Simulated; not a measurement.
# From PBE to G0W0: HfS2 (P-3m1)

Aim: the quasiparticle gap of HfS2 (P-3m1), starting from PBE.

Method: PBE, then G0W0 on it, plane waves, PAW.

**What was measured.**

- Gap 1.96 eV: fundamental indirect gap, quoted from earlier experiment; bulk crystal (quoted in “Stress-Tuned Optical Transitions in Layered 1T-MX2 (M= Hf, Zr, Sn; X= S, Se) Crystals”, 2022, arxiv:2210.12074).

### Step 1. Set-up

The structure is trigonal, space group P-3m1 (No. 164). The conventional cell has a = 3.635 Å, b = 3.635 Å, c = 5.850 Å, α = 90.00°, β = 90.00°, γ = 120.00°. Hf has 6 S at 2.55 Å nearest. S has 3 Hf at 2.55 Å nearest. Farther neighbours and most contacts between anions are not listed.

Geometry: measured lattice cell, ions relaxed with PBE; the structure entry is the Materials Project's. The runs that relaxed it are not among those shown. Spin-orbit coupling is left out unless a step names it.

### Step 2. The PBE band structure

Levels along a band path and on the mesh show where this functional puts the band edges.

This step: DFT, PBE, plane waves, PAW; PAW set soft_1.

input.yaml

```yaml
crystal:
  lattice:
    - [3.635, 0.0, 0.0]
    - [-1.8175, 3.148002, 0.0]
    - [0.0, 0.0, 5.85]
  atoms:
    - { symbol: Hf, position: [0.0, 0.0, 0.0] }
    - { symbol: S, position: [0.6666666667, 0.3333333333, 0.753059903] }
    - { symbol: S, position: [0.3333333333, 0.6666666667, 0.246940097] }
kpoints:
  mp_grid: { grid: [12, 12, 4] }
  band_path:
    path:
      - [[0.0, 0.0, 0.0], [0.50000002, -3.0e-08, 0.0], [0.33333335, 0.33333329, 0.0], [0.0, 0.0, 0.0], [0.0, 0.0, 0.5], [0.50000002, -3.0e-08, 0.5], [0.33333335, 0.33333329, 0.5], [0.0, 0.0, 0.5]]
      - [[0.50000002, -3.0e-08, 0.5], [0.50000002, -3.0e-08, 0.0]]
      - [[0.33333335, 0.33333329, 0.5], [0.33333335, 0.33333329, 0.0]]
    npoints: 10
hamiltonian:
  xc: pbe
  pseudopotentials: { kind: paw, paw: { folder: soft_1 } }
scf:
  occupations: { method: fermi_dirac, width: 0.02 }
  n_extra_bands: 5
output:
  eigenvalues: true
  write_density: true
  write_potential: true
  elf: true
  volumetric_format: npy
```

Started as:

```sh
> dft run input.yaml --threads 3 --pin off --max-ram 92160MiB --backend cuda --events-out ev --progress --plain --runs-dir out --devices 1 --max-vram 13GiB
```

Numbers of over 12 decimals in the logs are rounded to 6 here.

What it wrote:

```text
scf.n_extra_bands = 5 over 19 filled bands (N_el = 38.0): the run solves 24 bands
GPUs: using 1 of 1 available (devices: 1).
Engine: dft, x86_64-unknown-linux-gnu
Pseudopotentials: kind: paw
Pseudopotential: Hf, paw, valence charge 26, recommended cutoff 420 eV (normal), soft_1/Hf.paw
Pseudopotential: S, paw, valence charge 6, recommended cutoff 420 eV (normal), soft_1/S.paw
Functional definition: PBE
  parameter kappa = 0.804
  parameter beta = 0.066725
  exchange = pbe_x(kappa = kappa, mu = beta*pi^2/3)
  correlation = pbe_c(beta = beta)
device memory: the entry about to start is reckoned to put 2.5 GiB on a device that reports 42.2 GiB free (of which the cap on the GPU budget leaves the run 13.0 GiB)
GPU FFT provider: cuFFT
GPU libraries: cuBLAS 13.8.2, cuFFT 12.4.0, cuSOLVER 12.3.4
Crystal: 3 atoms, lattice volume = 66.941 Å³
Basis set: ecut = 420 eV, 1315 PW (Γ)
Bands: 24, of which v1, the nominal top of the filled ones, is band 19 counted from 1 (18 counted from 0)
Symmetry: 12 space group operations
Space group: P-3m1 (ITA 164), of the structure as read, at distance tolerance 4.1e-5 Å
k-points: 69 of 576
Non-local potential: Hf, projectors of the file, l = 0: 3, l = 1: 2, l = 2: 2, l = 3: 3
Non-local potential: S, projectors of the file, l = 0: 2, l = 1: 2, l = 2: 1
PAW form: soft (Blöchl's): semilocal exchange-correlation on the pseudo side does not see the compensation charge
PAW one-centre angular grid: Hf, 590 points (default); XC on 64 Gauss nodes
PAW one-centre angular grid: S, 110 points (default); XC on 64 Gauss nodes
Initial density: superposition of atomic densities (chi_scale 0.1, normalization cell, long waves kept (reshape's long-wave potential 0.07 eV rms))
Initial wavefunctions: pseudopotential atomic-orbital guess
GPU buffer pool allocated for 25000 grid points (all kernels)
GPU transforms: local potential and band sums: pruned to the plane-wave sphere, on 25×25×40
Functional: x = pbe(κ = 0.804, μ = 0.219515), c = pbe(β = 0.066725)
SCF iter   1: F=—  HF=-17532.482245 eV  |F-HF|=—  |Δ(HF+E_count)|=         —  Δρ=5.92e-2  dr2=6.73e0  ethr=3.10e-3  ⟨swp⟩=6.4  Hψ=7918  notcnv=0
preconditioner: auto → Resta (q_TF=auto, 2.483 Å⁻¹)  ε∞=4.7  [insulator: Δε(μ)=0.440 eV  Ē_g=12.890 eV  σ=0.020 eV  W_gap=1.00  n_scr=22 (ndim 8)  ℏωp=24.9 eV  f_vac=0.023  D(μ)=0.00/eV (n_scr^D=0)  ε∞_Penn≈4.7]
SCF iter   2: F=—  HF=-17531.183948 eV  |F-HF|=—  |Δ(HF+E_count)|=    1.30e0  Δρ=2.37e-2  dr2=5.74e-1  ethr=3.10e-3  ⟨swp⟩=3.2  Hψ=3916  notcnv=0  defer=23
SCF iter   3: F=—  HF=-17531.029633 eV  |F-HF|=—  |Δ(HF+E_count)|=   1.54e-1  Δρ=1.18e-2  dr2=1.22e-1  ethr=1.51e-3  ⟨swp⟩=2.1  Hψ=2991  notcnv=0  defer=23
SCF iter   4: F=—  HF=-17531.008493 eV  |F-HF|=—  |Δ(HF+E_count)|=   2.11e-2  Δρ=5.45e-3  dr2=1.90e-2  ethr=3.22e-4  ⟨swp⟩=2.8  Hψ=3543  notcnv=0  defer=23
SCF iter   5: F=—  HF=-17531.010187 eV  |F-HF|=—  |Δ(HF+E_count)|=   1.69e-3  Δρ=1.82e-3  dr2=2.26e-3  ethr=5.01e-5  ⟨swp⟩=2.0  Hψ=3152  notcnv=0  defer=23
SCF iter   6: F=—  HF=-17531.011628 eV  |F-HF|=—  |Δ(HF+E_count)|=   1.44e-3  Δρ=4.19e-4  dr2=1.41e-4  ethr=5.95e-6  ⟨swp⟩=2.0  Hψ=2983  notcnv=0  defer=23
SCF iter   7: F=—  HF=-17531.011844 eV  |F-HF|=—  |Δ(HF+E_count)|=   2.15e-4  Δρ=1.17e-4  dr2=1.75e-5  ethr=3.71e-7  ⟨swp⟩=2.0  Hψ=3000  notcnv=0  defer=23
SCF iter   8: F=—  HF=-17531.011867 eV  |F-HF|=—  |Δ(HF+E_count)|=   2.32e-5  Δρ=2.79e-5  dr2=5.60e-7  ethr=4.61e-8  ⟨swp⟩=2.0  Hψ=2692  notcnv=0  defer=23
SCF iter   9: F=-17531.011868 eV  HF=-17531.011868 eV  |F-HF|=1.18e-7  |Δ(HF+E_count)|=   1.39e-6  Δρ=7.92e-6  dr2=5.61e-8  ethr=2.63e-10  ⟨swp⟩=7.8  Hψ=6948  notcnv=0
SCF 1 converged in 9 iterations: F = -17531.011868 eV  dr2 = 5.61e-8
  greatest PAW one-centre occupation: 0.999 electrons in one spin orbital (limit 2), on the Hf atom at site 0 (counted from 0), in its partial waves of l = 0
device memory: the entry about to start is reckoned to put 2.1 GiB on a device that reports 41.8 GiB free (of which the cap on the GPU budget leaves the run 13.0 GiB)
NSCF: frozen V_eff on 93 k-points, pencils in batches of 32, up to order 108
SCF converged after 9 iterations
Free energy (F): -17531.011868 eV
Harris-Foulkes:  -17531.011868 eV  (|F-HF|=1.18e-7)
Internal energy: -17531.011868 eV  (E = F + TS)
E sigma→0 (E₀):  -17531.011868 eV
Fermi energy:    9.055420 eV
--- Per-component energies (eV) ---
  E_band       = -230.889891
  E_kinetic    = 616.163592
  E_local      = -9429.425122  (includes V_loc(G=0)·N_el)
  E_nonlocal   = 130.009688
  E_hartree    = 4475.347382
  E_xc         = -443.942126
  E_vxc        = -419.628404  (∫ρ·V_xc dr)
  E_paw        = -8914.739219  (= ΣΔE_a)
  E_vpaw       = -78.698789  (= ΣTr[D̂ρ^β])
  E_aug_tail   = 0.000081  (compensation charges beyond the density's cutoff)
  E_ewald      = -3964.426145
  E_smearing   = -0.000000  (= −TS)
  E_closure    = 0.000000  (closes the sum)
  Σ components = -17531.011868   (vs F -17531.011868, Δ=0.00e0)
--- Band table (eV; the first three rows and the last of 69) ---
  k-point 0: bands = [... 15 lower, 5.6892, 8.3990, 8.3990, 8.5473, 10.4455, 10.4455, 11.0681, 13.8287, ... 1 higher]
  k-point 1: bands = [... 15 lower, 5.7110, 7.6536, 8.3256, 8.3256, 10.4222, 10.4222, 11.2494, 14.0474, ... 1 higher]
  k-point 2: bands = [... 15 lower, 5.7335, 6.6513, 8.2539, 8.2539, 10.3985, 10.3985, 11.3233, 14.2897, ... 1 higher]
  k-point 68: bands = [... 15 lower, 4.7657, 6.2543, 6.6812, 6.6812, 11.2455, 11.7954, 11.7954, 14.7209, ... 1 higher]
```

Run time: 10 s. Hardware: 1 × NVIDIA H100 80GB HBM3 (shared by 6 runs) with 3 threads of AMD EPYC 7R13 (Zen 3), shared host; peak memory 0.93 GiB; 7.6 s of CPU time.

Reading the cycles: dr2 is the Hartree energy of the density residual (eV), the measure of convergence; HF is the Harris–Foulkes estimate of the energy, which meets the free energy F at convergence.

This step gave:

```yaml
filled_bands: 19
gap: 0.9891 eV
valence_top_at: k = (0.033, 0.033, 0.000)
conduction_bottom_at: L
least_direct_gap: 1.881 eV
```

Over mesh and path the gap is 0.989 eV, from k = (0.033, 0.033, 0.000) to k = (0.500, 0.000, 0.500). The least direct gap found is 1.881 eV, at k = (0.000, 0.250, 0.250).

Electronic bands along the path, in eV, zero at the top of the highest nominally filled band:

| point | band 16 | band 17 | band 18 | band 19 | band 20 | band 21 | band 22 | band 23 |
| --- | --- | --- | --- | --- | --- | --- | --- | --- |
| Γ | -2.87 | -0.16 | -0.16 | -0.01 | 1.89 | 1.89 | 2.51 | 5.27 |
| halfway | -2.75 | -2.59 | -1.12 | -0.54 | 1.53 | 3.11 | 3.36 | 5.39 |
| M | -2.59 | -2.55 | -2.05 | -1.42 | 1.13 | 3.94 | 3.97 | 6.17 |
| halfway | -2.61 | -2.39 | -2.34 | -1.77 | 2.03 | 3.64 | 3.74 | 5.56 |
| K | -3.60 | -2.23 | -2.23 | -1.71 | 2.49 | 3.60 | 3.60 | 5.55 |
| halfway | -3.15 | -2.49 | -1.75 | -0.66 | 2.10 | 2.68 | 3.86 | 4.82 |
| Γ | -2.87 | -0.16 | -0.16 | -0.01 | 1.89 | 1.89 | 2.51 | 5.27 |
| halfway | -2.84 | -0.90 | -0.23 | -0.23 | 1.87 | 1.87 | 2.70 | 5.49 |
| A | -2.82 | -1.90 | -0.30 | -0.30 | 1.84 | 1.84 | 2.77 | 5.74 |
| halfway | -2.61 | -2.23 | -1.11 | -0.92 | 1.46 | 3.17 | 3.70 | 4.92 |
| L | -2.72 | -2.42 | -1.14 | -0.94 | 0.99 | 3.92 | 4.01 | 5.62 |
| halfway | -2.62 | -2.58 | -1.89 | -1.27 | 1.77 | 3.69 | 3.74 | 5.40 |
| H | -3.79 | -2.30 | -1.87 | -1.87 | 2.69 | 3.24 | 3.24 | 6.17 |
| halfway | -2.62 | -2.06 | -1.82 | -0.90 | 2.32 | 2.35 | 3.99 | 5.05 |
| A | -2.82 | -1.90 | -0.30 | -0.30 | 1.84 | 1.84 | 2.77 | 5.74 |
| jump to L | -2.72 | -2.42 | -1.14 | -0.94 | 0.99 | 3.92 | 4.01 | 5.62 |
| halfway | -2.64 | -2.46 | -1.45 | -1.28 | 1.08 | 3.93 | 3.99 | 5.71 |
| M | -2.59 | -2.55 | -2.05 | -1.42 | 1.13 | 3.94 | 3.97 | 6.17 |
| jump to H | -3.79 | -2.30 | -1.87 | -1.87 | 2.69 | 3.24 | 3.24 | 6.17 |
| halfway | -3.71 | -2.05 | -2.05 | -1.99 | 2.59 | 3.41 | 3.41 | 5.84 |
| K | -3.60 | -2.23 | -2.23 | -1.71 | 2.49 | 3.60 | 3.60 | 5.55 |

ELF in the ac plane at fractional y = 0.000, with atoms of Hf within 0.2 Å of it. It is the smooth field of the valence electrons, not physical close to the nuclei.

Values, 22 rows by 14 columns, each cell a mean:
```
0.85 0.85 0.77 0.45 0.16 0.14 0.25 0.29 0.22 0.12 0.20 0.58 0.80 0.85
0.81 0.78 0.64 0.31 0.16 0.26 0.43 0.47 0.39 0.22 0.17 0.42 0.69 0.79
0.59 0.52 0.35 0.19 0.25 0.48 0.63 0.66 0.60 0.42 0.21 0.22 0.40 0.55
0.18 0.15 0.13 0.22 0.47 0.68 0.75 0.75 0.74 0.64 0.41 0.17 0.13 0.16
0.05 0.07 0.13 0.37 0.61 0.74 0.78 0.78 0.77 0.72 0.57 0.27 0.11 0.06
0.05 0.08 0.19 0.45 0.65 0.75 0.78 0.79 0.78 0.73 0.62 0.36 0.15 0.07
0.05 0.08 0.17 0.40 0.60 0.71 0.76 0.77 0.75 0.69 0.56 0.32 0.14 0.07
0.04 0.06 0.12 0.29 0.48 0.63 0.69 0.71 0.68 0.60 0.45 0.23 0.10 0.05
0.02 0.03 0.06 0.14 0.26 0.38 0.45 0.47 0.44 0.35 0.23 0.11 0.05 0.02
0.01 0.01 0.02 0.05 0.08 0.12 0.15 0.16 0.14 0.11 0.07 0.04 0.02 0.01
0.01 0.01 0.01 0.02 0.03 0.04 0.04 0.04 0.04 0.03 0.02 0.01 0.01 0.01
0.01 0.01 0.02 0.03 0.06 0.08 0.10 0.11 0.10 0.08 0.05 0.03 0.01 0.01
0.02 0.02 0.05 0.11 0.20 0.30 0.37 0.38 0.35 0.28 0.18 0.08 0.04 0.02
0.03 0.05 0.10 0.24 0.42 0.56 0.64 0.66 0.62 0.53 0.38 0.19 0.08 0.04
0.05 0.07 0.17 0.38 0.58 0.70 0.75 0.76 0.74 0.68 0.55 0.30 0.13 0.07
0.05 0.08 0.19 0.45 0.64 0.75 0.78 0.79 0.77 0.73 0.61 0.36 0.16 0.07
0.05 0.07 0.15 0.40 0.63 0.75 0.78 0.79 0.78 0.73 0.60 0.31 0.12 0.06
0.13 0.12 0.12 0.25 0.51 0.70 0.76 0.76 0.75 0.66 0.45 0.19 0.11 0.12
0.46 0.39 0.26 0.17 0.31 0.56 0.68 0.70 0.66 0.50 0.26 0.18 0.29 0.42
0.78 0.74 0.58 0.27 0.17 0.31 0.49 0.53 0.45 0.26 0.17 0.37 0.63 0.76
0.85 0.84 0.75 0.43 0.16 0.16 0.28 0.32 0.25 0.13 0.19 0.55 0.79 0.85
0.84 0.85 0.79 0.50 0.17 0.11 0.19 0.22 0.16 0.10 0.22 0.62 0.82 0.85
```
Columns run along a (3.6 Å), rows up along c (5.8 Å). Atoms in or near the plane, at fractional coordinates: Hf at (0.00, 0.00).

Electrostatic potential energy in the ac plane at fractional y = 0.000, with atoms of Hf within 0.2 Å of it. With pseudopotentials it is smooth inside the atoms' cores, unlike the true potential.

Ten even steps from '_' (-25 eV) to '@' (14 eV), each cell a mean:
```
::..__::++##%%%%%%##++..__..
______==**%%%%%%%%##**::____
__..--**##%%%%%%%%%%##++--..
++++**##%%%%%%%%%%%%%%##**++
####%%%%%%%%%%%%%%%%%%%%%%##
%%%%@@@@@@%%%%%%%%%%@@@@%%%%
@@@@@@@@@@@@%%%%%%@@@@@@@@@@
@@@@@@@@@@@@@@@@@@@@@@@@@@@@
@@@@@@@@@@@@@@@@@@@@@@@@@@@@
@@@@@@@@@@@@@@@@@@@@@@@@@@@@
@@@@@@@@@@@@@@@@@@@@@@@@@@@@
@@@@@@@@@@@@@@@@@@@@@@@@@@@@
@@@@@@@@@@@@@@@@@@@@@@@@@@@@
@@@@@@@@@@@@@@@@@@@@@@@@@@@@
@@@@@@@@@@@@%%%%%%@@@@@@@@@@
%%@@@@@@@@%%%%%%%%%%@@@@@@@@
##%%%%%%%%%%%%%%%%%%%%%%%%%%
++**####%%%%%%%%%%%%%%##****
::::==**##%%%%%%%%%%##**==::
____..==**%%%%%%%%##**--____
..____::**##%%%%%%##++..__..
==::__..++##%%%%%%##==____::
```
Columns run along a (3.6 Å; values clipped at the 3rd and 97th percentile), rows up along c (5.8 Å). Atoms in or near the plane, at fractional coordinates: Hf at (0.00, 0.00).

(Continued in part 2 of 3.)

[Paths, hosts, dates, memory and timing lines, banners, echoed tables and standing remarks are left out of the program output.]

[Logs are printed without paths, hosts, clocks, repeated set-up lines and the standing remarks that a program may print on its own settings, such as how far it seeks lower states.]

[Runs of the session that timed out or met a known fault of the program may be left out.]

[Cells called generated may have been cut or substituted from an entry of the Crystallography Open Database or the Materials Project.]

[Hosts, paths, dates, database ids (printed as entryN), source tags and the programs' standing remarks are cut or masked in the printed files.]

[Where an RPA ε∞ is given, it is that of the G0W0 mesh and is not shown converged in it. Names of k-points follow the symmetry that the program found, which can be lower than the space group named. Band edges on a path are those of the sampled points; other points can move an edge, and change direct to indirect where valleys lie close.]

[Hybrid gaps are those of their k-mesh and are not shown converged in it.]
